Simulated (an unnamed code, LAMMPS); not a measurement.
# How settings change the result for liquid 1,3,5-triphenylbenzene at 473 K (84 atoms)

Aim: see how far forces, energy, pressure and gap of liquid 1,3,5-triphenylbenzene at 473 K (84 atoms) move when the settings change, and what each change costs. A setting counts as converged where the r.m.s. difference of forces stays under 1 % of the r.m.s. force.

Calculated with the unnamed code; Kohn-Sham DFT, PBE+D4, PAW (set soft_2), plane waves.

Measured values to set the calculation against. Mo K-alpha wide-angle X-ray scattering in transmission on the liquid in a heated cell, with the C-H distance assigned from a maximum of the differential radial distribution function (“X-ray diffraction study of structure and molecular correlations in   liquid 1,3,5triphenylbenzene at 473 K”, 2019, arxiv:1908.02165): nearest C–H distance 1.1 Å at 473 K; nearest C–C distance 1.38 Å at 473 K.

## Step 1: Starting point

The cell holds 84 atoms: 48 C and 36 H. Cell: a = 9.960 Å, b = 9.960 Å, c = 9.960 Å, α = 90.0°, β = 90.0°, γ = 90.0°. 2 1,3,5-triphenylbenzene placed at random, at 1.03 g/cm³; overlaps pushed apart, then 10 ps at 573 K with MMFF94 bonds, angles, torsions, charges and radii (Halgren, J. Comput. Chem. 17, 490 (1996)) in harmonic and 12-6 forms. Snapshot after 20 ps at 473 K and fixed volume.

Before any run, some limits are plain. The network of contacts between molecules at the start is that of the classical potential that made the cell, and needn't be the one that DFT or experiment would give. The density was typed from a rule of thumb and may lie off the real one at this temperature. Only the Γ point is sampled in the main run, in a cell whose shortest periodic width is 10 Å.

## Step 2: Making the structure

A classical potential supplies the starting structure, since it reaches far longer times than DFT.

This step: classical MD, MMFF94 bonds, angles, torsions, charges and radii (Halgren, J. Comput. Chem. 17, 490 (1996)) in harmonic and 12-6 forms (LAMMPS 22 Jul 2025 - Update 4).

Input file in.lmp:

```
# liquid 1,3,5-triphenylbenzene
units real
atom_style full
boundary p p p
bond_style harmonic
angle_style harmonic
dihedral_style opls
improper_style harmonic
special_bonds lj 0 0 0.5 coul 0 0 0.75
read_data data.lmp
neigh_modify delay 0 every 1 check yes one 4000
comm_modify cutoff 12.0
timestep 0.5
thermo_style custom step time temp pe press density
thermo_modify norm yes
# push overlapping molecules apart
pair_style soft 2.6
pair_coeff * * 0.0
variable a equal ramp(1,60)
fix ad all adapt 1 pair soft a * * v_a
velocity all create 573 80838 mom yes dist gaussian
fix lim all nve/limit 0.03
fix lan all langevin 573 573 50 80839 zero yes
thermo 1000
run 3000 post no
unfix ad
pair_style lj/cut/coul/long 9.0
pair_modify mix arithmetic tail yes
pair_coeff 1 1 0.0678 3.5860   # C
pair_coeff 2 2 0.0216 2.5400   # H
kspace_style pppm 1.0e-4
thermo 100
minimize 1e-5 1e-3 300 3000
reset_timestep 0
# [... 14 lines left out ...]
compute msd all msd com yes
thermo 5000
fix md all nvt temp 473 473 100
run 20000 post no
print "== T473: mean square displacement over the hold $(c_msd[4]:%.2f) A^2"
unfix md
uncompute msd
write_dump all custom T473.dump id type xs ys zs modify sort id
```

Launch:

```console
> lmp -in in.lmp -log none -nocite
```

Numbers of over 12 decimals in the logs are rounded to 6 here.

What it wrote:

```text
LAMMPS (22 Jul 2025 - Update 4)
Reading data file ...
  orthogonal box = (0 0 0) to (9.95972 9.95972 9.95972)
  84 atoms
  orthogonal box = (0 0 0) to (9.95972 9.95972 9.95972)
  90 bonds
  144 angles
  216 dihedrals
  48 impropers
   Step          Time           Temp          PotEng         Press         Density
         0   0              573            1.0724473     -31090.64       1.0300013
      1000   500            488.51724      2.7319867      11223.817      1.0300013
      2000   1000           509.11921      2.3329221      23409.131      1.0300013
      3000   1500           516.86917      2.1877536     -331.74313      1.0300013
PPPM initialization ...
  G vector (1/distance) = 0.28015515
  grid = 5 5 5
  estimated relative force accuracy = 9.1923467e-06
   Step          Time           Temp          PotEng         Press         Density
[... 16 lines left out ...]
WARNING: Bond/angle/dihedral extent > half of periodic box length
   Step          Time           Temp          PotEng         Press         Density
      2000   1000           550.1657       2.4588243      6470.9018      1.0300013
[... 5 lines left out ...]
   Step          Time           Temp          PotEng         Press         Density
[... 4 lines left out ...]
   Step          Time           Temp          PotEng         Press         Density
[... 2 lines left out ...]
     25000   24000          465.88344      1.7257608      15514.795      1.0300013
     30000   29000          492.85383      1.6814959     -6155.8224      1.0300013
     35000   34000          468.41264      1.8982603      150.85389      1.0300013
     37000   36000          478.25948      1.861889       6919.3442      1.0300013
== T473: mean square displacement over the hold 0.30 A^2
```

The input also reads data.lmp (atoms, bonds and types; not printed here).

## Step 3: Plane-wave single point

The first run fixes the reference, at a cutoff of 420 eV.

Input file input.yaml:

```yaml
crystal:
  lattice:
    - [9.95972, 0.0, 0.0]
    - [0.0, 9.95972, 0.0]
    - [0.0, 0.0, 9.95972]
  atoms:
    - { symbol: C, position: [0.09287, 0.05782, 0.83815] }
    - { symbol: C, position: [0.1587, 0.17194, 0.78192] }
    - { symbol: C, position: [0.15014, 0.28962, 0.84827] }
    - { symbol: C, position: [0.09386, 0.30164, 0.97508] }
    - { symbol: C, position: [0.03266, 0.18879, 0.02235] }
    - { symbol: C, position: [0.01731, 0.06785, 0.95548] }
    - { symbol: C, position: [0.95028, 0.94997, 0.01156] }
    - { symbol: C, position: [0.91226, 0.9403, 0.14074] }
    - { symbol: C, position: [0.84077, 0.83287, 0.19087] }
    - { symbol: C, position: [0.79525, 0.83845, 0.33007] }
    - { symbol: C, position: [0.88048, 0.80751, 0.43123] }
    - { symbol: C, position: [0.84437, 0.79113, 0.56645] }
    - { symbol: C, position: [0.71332, 0.81273, 0.61805] }
    - { symbol: C, position: [0.62388, 0.85209, 0.51712] }
    - { symbol: C, position: [0.66206, 0.85453, 0.3763] }
    - { symbol: C, position: [0.81154, 0.72006, 0.11934] }
    - { symbol: C, position: [0.82215, 0.72953, 0.9839] }
    - { symbol: C, position: [0.78395, 0.62006, 0.89514] }
    - { symbol: C, position: [0.88086, 0.55674, 0.80844] }
    - { symbol: C, position: [0.83242, 0.4475, 0.74328] }
    - { symbol: C, position: [0.71152, 0.38502, 0.76386] }
    - { symbol: C, position: [0.62623, 0.44351, 0.84858] }
    - { symbol: C, position: [0.65858, 0.55626, 0.91259] }
    - { symbol: C, position: [0.89272, 0.84163, 0.92982] }
    - { symbol: H, position: [0.09977, 0.95582, 0.79625] }
    - { symbol: H, position: [0.22413, 0.16062, 0.69573] }
    - { symbol: H, position: [0.21376, 0.374, 0.81365] }
    - { symbol: H, position: [0.1028, 0.39381, 0.03729] }
    - { symbol: H, position: [0.98313, 0.21908, 0.11552] }
    - { symbol: H, position: [0.93056, 0.02391, 0.20911] }
    - { symbol: H, position: [0.98288, 0.79456, 0.40394] }
    - { symbol: H, position: [0.9185, 0.78478, 0.64508] }
    - { symbol: H, position: [0.69025, 0.79856, 0.72209] }
    - { symbol: H, position: [0.51723, 0.86554, 0.54529] }
    - { symbol: H, position: [0.58575, 0.863, 0.29751] }
    - { symbol: H, position: [0.75887, 0.63728, 0.1656] }
    - { symbol: H, position: [0.98479, 0.59554, 0.79164] }
    - { symbol: H, position: [0.90823, 0.40207, 0.67904] }
    - { symbol: H, position: [0.69259, 0.29392, 0.71608] }
    - { symbol: H, position: [0.53017, 0.39572, 0.86604] }
    - { symbol: H, position: [0.59054, 0.60252, 0.98164] }
    - { symbol: H, position: [0.8898, 0.84891, 0.82247] }
    - { symbol: C, position: [0.40536, 0.0724, 0.09543] }
    - { symbol: C, position: [0.3774, 0.98261, 0.99105] }
    - { symbol: C, position: [0.46413, 0.97491, 0.87472] }
    - { symbol: C, position: [0.57612, 0.05359, 0.87503] }
    - { symbol: C, position: [0.60495, 0.14561, 0.97455] }
    - { symbol: C, position: [0.52115, 0.15119, 0.07915] }
    - { symbol: C, position: [0.55206, 0.24698, 0.17728] }
    - { symbol: C, position: [0.67703, 0.22732, 0.23271] }
    - { symbol: C, position: [0.72185, 0.32414, 0.32618] }
    - { symbol: C, position: [0.85074, 0.31597, 0.38378] }
    - { symbol: C, position: [0.89819, 0.18837, 0.44016] }
    - { symbol: C, position: [0.03211, 0.16958, 0.46638] }
    - { symbol: C, position: [0.12057, 0.27908, 0.45044] }
    - { symbol: C, position: [0.08137, 0.40411, 0.40675] }
    - { symbol: C, position: [0.94339, 0.42192, 0.37968] }
    - { symbol: C, position: [0.63655, 0.43455, 0.3674] }
    - { symbol: C, position: [0.50412, 0.4461, 0.32391] }
    - { symbol: C, position: [0.41607, 0.54321, 0.37841] }
    - { symbol: C, position: [0.35017, 0.6391, 0.29316] }
    - { symbol: C, position: [0.26792, 0.72928, 0.35202] }
    - { symbol: C, position: [0.25547, 0.73763, 0.49342] }
    - { symbol: C, position: [0.30553, 0.63723, 0.56469] }
    - { symbol: C, position: [0.4084, 0.56708, 0.51819] }
    - { symbol: C, position: [0.47255, 0.35377, 0.21866] }
    - { symbol: H, position: [0.35258, 0.07464, 0.19763] }
    - { symbol: H, position: [0.29129, 0.91456, 0.00756] }
    - { symbol: H, position: [0.44141, 0.91386, 0.79124] }
    - { symbol: H, position: [0.64054, 0.04075, 0.78402] }
    - { symbol: H, position: [0.69314, 0.19028, 0.96909] }
    - { symbol: H, position: [0.72935, 0.13746, 0.21584] }
    - { symbol: H, position: [0.8309, 0.10786, 0.45432] }
    - { symbol: H, position: [0.07538, 0.08098, 0.49262] }
    - { symbol: H, position: [0.23259, 0.26871, 0.46243] }
    - { symbol: H, position: [0.15341, 0.48505, 0.38735] }
    - { symbol: H, position: [0.90685, 0.52127, 0.3417] }
    - { symbol: H, position: [0.68435, 0.51053, 0.4296] }
    - { symbol: H, position: [0.35008, 0.63432, 0.1842] }
    - { symbol: H, position: [0.22366, 0.797, 0.28736] }
    - { symbol: H, position: [0.18694, 0.81365, 0.52689] }
    - { symbol: H, position: [0.30274, 0.64423, 0.67609] }
    - { symbol: H, position: [0.45708, 0.4854, 0.57389] }
    - { symbol: H, position: [0.36786, 0.36032, 0.19688] }
kpoints:
  mp_grid: { grid: [1, 1, 1] }
hamiltonian:
  xc: pbe
  dispersion: d4
scf:
  occupations: { method: gaussian, width: 0.025 }
output:
  forces: true
  stress: true
  populations: intrinsic
  dos:
    method: { smearing: { sigma: 0.1 } }
    de: 0.1
    projected: { site_lists: { C: [C], H: [H] } }
  eigenvalues: true
  write_density: true
  write_potential: true
  volumetric_format: npy
  elf: true
```

Launch:

```console
> dft run input.yaml --threads 4 --pin off --max-ram 8192MiB --backend cpu --events-out ev --progress --plain --runs-dir out
```

What it wrote:

```text
Engine: dft, aarch64-unknown-linux-gnu
Pseudopotentials: kind: paw
Pseudopotential: C, paw, valence charge 4, recommended cutoff 420 eV (normal), C.paw
Pseudopotential: H, paw, valence charge 1, recommended cutoff 420 eV (normal), H.paw
[... 5 lines on functional and potentials left out ...]
Crystal: 84 atoms, lattice volume = 987.965 Å³
Basis set: ecut = 420 eV, 19309 PW (Γ), exchange–correlation on 144×144×144 points (8 copies of the dense FFT grid, shifted against one another)
Bands: 198, of which v1, the nominal top of the filled ones, is band 114 counted from 1 (113 counted from 0)
Symmetry: 1 space group operations
Space group: P1 (ITA 1), of the structure as read, at distance tolerance 1.0e-4 Å
k-points: 1
[... 5 lines on functional and potentials left out ...]
Initial density: superposition of atomic densities (neutral atoms: chi_scale 0, normalization atom), corrected by the library's trained network
Initial wavefunctions: pseudopotential atomic-orbital guess
Functional: x = pbe(κ = 0.804, μ = 0.219515), c = pbe(β = 0.066725)
SCF iter   1: F=—  HF=-12616.631303 eV  |F-HF|=—  |Δ(HF+E_count)|=         —  Δρ=3.49e-3  dr2=1.46e-1  ethr=1.77e-3  ⟨swp⟩=6.0  Hψ=908  notcnv=0  defer=42
preconditioner: auto → Resta (q_TF=auto, 2.137 Å⁻¹)  ε∞=2.5  [insulator: Δε(μ)=3.337 eV  Ē_g=14.717 eV  σ=0.025 eV  W_gap=1.00  n_scr=170 (ndim 8)  ℏωp=17.8 eV  f_vac=0.257  D(μ)=0.00/eV (n_scr^D=0)  ε∞_Penn≈2.5]
SCF iter   2: F=—  HF=-12616.623275 eV  |F-HF|=—  |Δ(HF+E_count)|=   8.03e-3  Δρ=1.76e-3  dr2=3.06e-2  ethr=6.42e-5  ⟨swp⟩=3.0  Hψ=346  notcnv=0  defer=80
SCF iter   3: F=—  HF=-12616.631033 eV  |F-HF|=—  |Δ(HF+E_count)|=   7.76e-3  Δρ=6.81e-4  dr2=5.90e-3  ethr=1.34e-5  ⟨swp⟩=2.0  Hψ=197  notcnv=0  defer=80
SCF iter   4: F=—  HF=-12616.631384 eV  |F-HF|=—  |Δ(HF+E_count)|=   3.51e-4  Δρ=1.92e-4  dr2=7.08e-4  ethr=2.59e-6  ⟨swp⟩=2.0  Hψ=209  notcnv=0  defer=80
SCF iter   5: F=—  HF=-12616.631397 eV  |F-HF|=—  |Δ(HF+E_count)|=   1.22e-5  Δρ=7.93e-5  dr2=1.17e-4  ethr=3.10e-7  ⟨swp⟩=2.0  Hψ=213  notcnv=0  defer=80
SCF iter   6: F=—  HF=-12616.631397 eV  |F-HF|=—  |Δ(HF+E_count)|=   8.11e-7  Δρ=3.64e-5  dr2=2.25e-5  ethr=5.13e-8  ⟨swp⟩=2.0  Hψ=222  notcnv=0  defer=80
SCF iter   7: F=—  HF=-12616.632208 eV  |F-HF|=—  |Δ(HF+E_count)|=   8.11e-4  Δρ=1.28e-5  dr2=2.63e-6  ethr=9.88e-9  ⟨swp⟩=2.0  Hψ=290  notcnv=0  defer=80
SCF iter   8: F=—  HF=-12616.632207 eV  |F-HF|=—  |Δ(HF+E_count)|=   1.39e-6  Δρ=4.02e-6  dr2=2.71e-7  ethr=1.15e-9  ⟨swp⟩=2.0  Hψ=222  notcnv=0  defer=80
SCF iter   9: F=-12616.632206 eV  HF=-12616.632207 eV  |F-HF|=5.26e-8  |Δ(HF+E_count)|=   1.08e-7  Δρ=1.96e-6  dr2=6.16e-8  ethr=4.39e-11  ⟨swp⟩=21.0  Hψ=1778  notcnv=0
SCF 1 converged in 9 iterations: F = -12616.632206 eV  dr2 = 6.16e-8
  greatest PAW one-centre occupation: 0.704 electrons in one spin orbital (limit 2), on the C atom at site 46 (counted from 0), in its partial waves of l = 0
WARN: The input density's exchange-correlation potential varies sharply where the density is thin. Do not read a vacuum level from v_tot or v_xc, or from such a field of the output density. On a cell that repeats whose density bears no net charge and no dipole along the vacuum's axis use v_es (v_loc + v_h of the components); [...]
SCF converged after 9 iterations
Free energy (F): -12616.632206 eV
Harris-Foulkes:  -12616.632207 eV  (|F-HF|=5.26e-8)
Internal energy: -12616.632206 eV  (E = F + TS)
E sigma→0 (E₀):  -12616.632206 eV
Fermi energy:    1.350722 eV
--- Per-component energies (eV) ---
  E_band       = -1616.405881
  E_kinetic    = 4875.223911
  E_local      = -16134.071150  (includes V_loc(G=0)·N_el)
  E_nonlocal   = 1388.745195
  E_hartree    = 5938.775986
  E_xc         = -2627.995871
  E_vxc        = -3267.713154  (∫ρ·V_xc dr)
  E_paw        = -4792.572379  (= ΣΔE_a)
  E_vpaw       = -356.087027  (= ΣTr[D̂ρ^β])
  E_aug_tail   = -0.049533  (compensation charges beyond the density's cutoff)
  E_ewald      = -1259.014056
  E_disp       = -5.674309  (pairwise vdW)
  E_smearing   = -0.000000  (= −TS)
  E_closure    = 0.000000  (closes the sum)
  Σ components = -12616.632206   (vs F -12616.632206, Δ=0.00e0)
--- Forces (eV/Å), atoms counted from 1 ---
  atom   1  C      0.18017886    -0.00584324    -0.99418186
  atom   2  C     -0.60953019    -2.75786245     0.06809826
  atom   3  C      1.91311380     2.81379006     0.31328517
  atom   4  C      0.59838467     0.27032820    -0.74273109
  atom   5  C     -1.82144874     1.30305437     2.33119757
  atom   6  C      1.01667175    -0.30548989    -0.37622780
  atom   7  C     -1.42410400    -1.76187205    -2.98609674
  atom   8  C     -0.14387778     0.93759905     2.17322846
  atom   9  C     -0.19480323     0.55117436     1.58328651
  atom  10  C     -2.14440609    -0.33641714     1.20506945
  atom  11  C      1.38314141    -0.32222316     2.16244025
  atom  12  C     -0.51827330     0.87917012     0.82430495
  atom  13  C      1.14936518     0.33182870    -2.94282008
  atom  14  C     -0.66963331    -0.63441861    -1.12977956
[...]
atom  83  H      0.08024832     0.54162286     0.47607922
  atom  84  H     -0.84675282    -0.30364791    -1.07821732
  max |Σ_I F_I| component: 1.36e-4 eV/Å
--- Stress (GPa, compression-positive) ---
        4.088733      -0.750257       0.940912
       -0.750259       3.072976       1.306802
        0.940911       1.306802       3.598523
  P = ⅓ Tr σ = 3.5867 GPa (35.867 kbar)
--- Band table (eV) ---
  k-point 0: bands = ["-17.0182", "-16.9574", "-16.7590", "-16.4297", [... 182 levels ...], "10.2951", "10.3189", "10.3912", "10.4603", "10.6171", "10.6549", "10.7040", "10.7675", "10.8401", "10.8915", "10.9482", "10.9927"]
--- intrinsic populations: 84 sites ---
  site symbol       q [e]
     0      C      4.1653
     1      C      4.1744
     2      C      4.1678
[...]
83      H      0.8173
  spilling = -0.000000 (of n_electrons = 228.000000)
```

It took 8.1 s on 4 threads of Arm Neoverse V2, shared host; peak memory 0.93 GiB; 31 s of CPU time.

The program notes that the exchange-correlation potential is rough where the density is thin.

The run gave:

| Property | Result |
| --- | --- |
| free energy | -12616.6322 eV |
| free energy per atom | -150.1980 eV/atom |
| SCF cycles | 9 |
| pressure | 3.587 GPa |
| r.m.s. force component | 1.323 eV/Å |
| longest force | 5.682 eV/Å |
| Fermi energy | 1.351 eV |
| gap (highest filled to lowest empty level) | 3.277 eV |

The r.m.s. force component of 1.3 eV/Å and the pressure of 3.6 GPa set the scale for the differences below.

## Step 4: Dispersion D3(BJ)

One dispersion term is swapped for another; the reference holds D4. Such a term doesn't depend on the density, so the levels stay.

This step: Kohn-Sham DFT, PBE+D3(BJ), PAW (set soft_2), plane waves (unnamed code).

input.yaml, the sections that differ from step 3:

```yaml
hamiltonian:
  xc: pbe
  dispersion: d3bj
output:
  forces: true
  stress: true
  populations: true
  dos:
    method: { smearing: { sigma: 0.15 } }
    de: 0.1
    projected: { site_lists: { C: [C], H: [H] } }
  eigenvalues: true
# crystal, kpoints, scf: as in step 3
```

What it wrote:

```text
[...]
Crystal: 84 atoms, lattice volume = 987.965 Å³
Basis set: ecut = 420 eV, 19309 PW (Γ), exchange–correlation on 144×144×144 points (8 copies of the dense FFT grid, shifted against one another)
Bands: 198, of which v1, the nominal top of the filled ones, is band 114 counted from 1 (113 counted from 0)
Symmetry: 1 space group operations
[...]
k-points: 1
[...]
SCF iter   1: F=—  HF=-12616.623611 eV  |F-HF|=—  |Δ(HF+E_count)|=         —  Δρ=3.49e-3  dr2=1.46e-1  ethr=1.77e-3  ⟨swp⟩=6.0  Hψ=908  notcnv=0  defer=42
[...]
SCF iter   8: F=—  HF=-12616.624514 eV  |F-HF|=—  |Δ(HF+E_count)|=   1.39e-6  Δρ=4.02e-6  dr2=2.71e-7  ethr=1.15e-9  ⟨swp⟩=2.0  Hψ=222  notcnv=0  defer=80
SCF iter   9: F=-12616.624514 eV  HF=-12616.624514 eV  |F-HF|=5.25e-8  |Δ(HF+E_count)|=   1.08e-7  Δρ=1.96e-6  dr2=6.15e-8  ethr=4.39e-11  ⟨swp⟩=16.0  Hψ=1321  notcnv=0
SCF 1 converged in 9 iterations: F = -12616.624514 eV  dr2 = 6.15e-8
[...]
SCF converged after 9 iterations
Free energy (F): -12616.624514 eV
[...]
Internal energy: -12616.624514 eV  (E = F + TS)
E sigma→0 (E₀):  -12616.624514 eV
Fermi energy:    1.350722 eV
[...]
Σ components = -12616.624514   (vs F -12616.624514, Δ=0.00e0)
--- Forces (eV/Å), atoms counted from 1 ---
  atom   1  C      0.18832455    -0.03012920    -1.02236655
  atom   2  C     -0.60137193    -2.75847198     0.05141082
  atom   3  C      1.92810989     2.84178064     0.29714646
  atom   4  C      0.60049413     0.28615145    -0.73665760
[...]
atom  84  H     -0.84737670    -0.30396643    -1.07797916
  max |Σ_I F_I| component: 1.33e-4 eV/Å
--- Stress (GPa, compression-positive) ---
        4.198613      -0.739956       0.939523
       -0.739958       3.175298       1.356417
        0.939522       1.356418       3.733167
  P = ⅓ Tr σ = 3.7024 GPa (37.024 kbar)
--- Band table (eV) ---
[...]
--- Löwdin populations: 84 sites ---
  site symbol       q [e]
     0      C      4.1160
     1      C      4.1194
     2      C      4.1108
[...]
83      H      0.8034
  spilling = 0.012474 (of n_electrons = 228.000000)
```

Wall time 6.5 s (4 threads); peak memory 0.93 GiB.

Forces differ from the reference by 13 meV/Å r.m.s., 0.97 % of their size; the pressure by +0.12 GPa.

(Continued in part 2 of 3.)

[Logs are printed without paths, hosts, clocks, repeated set-up lines and the standing remarks that a program may print on its own settings, such as how far it seeks lower states.]

[Hosts, paths, dates, database ids (printed as entryN), source tags and the programs' standing remarks are cut or masked in the printed files.]

[The MMFF94 radii named for the starting cell were scaled by 0.96; in molecules described by MMFF94, hydrogen bound to N, O or S took a small fixed 12-6 site in their place.]
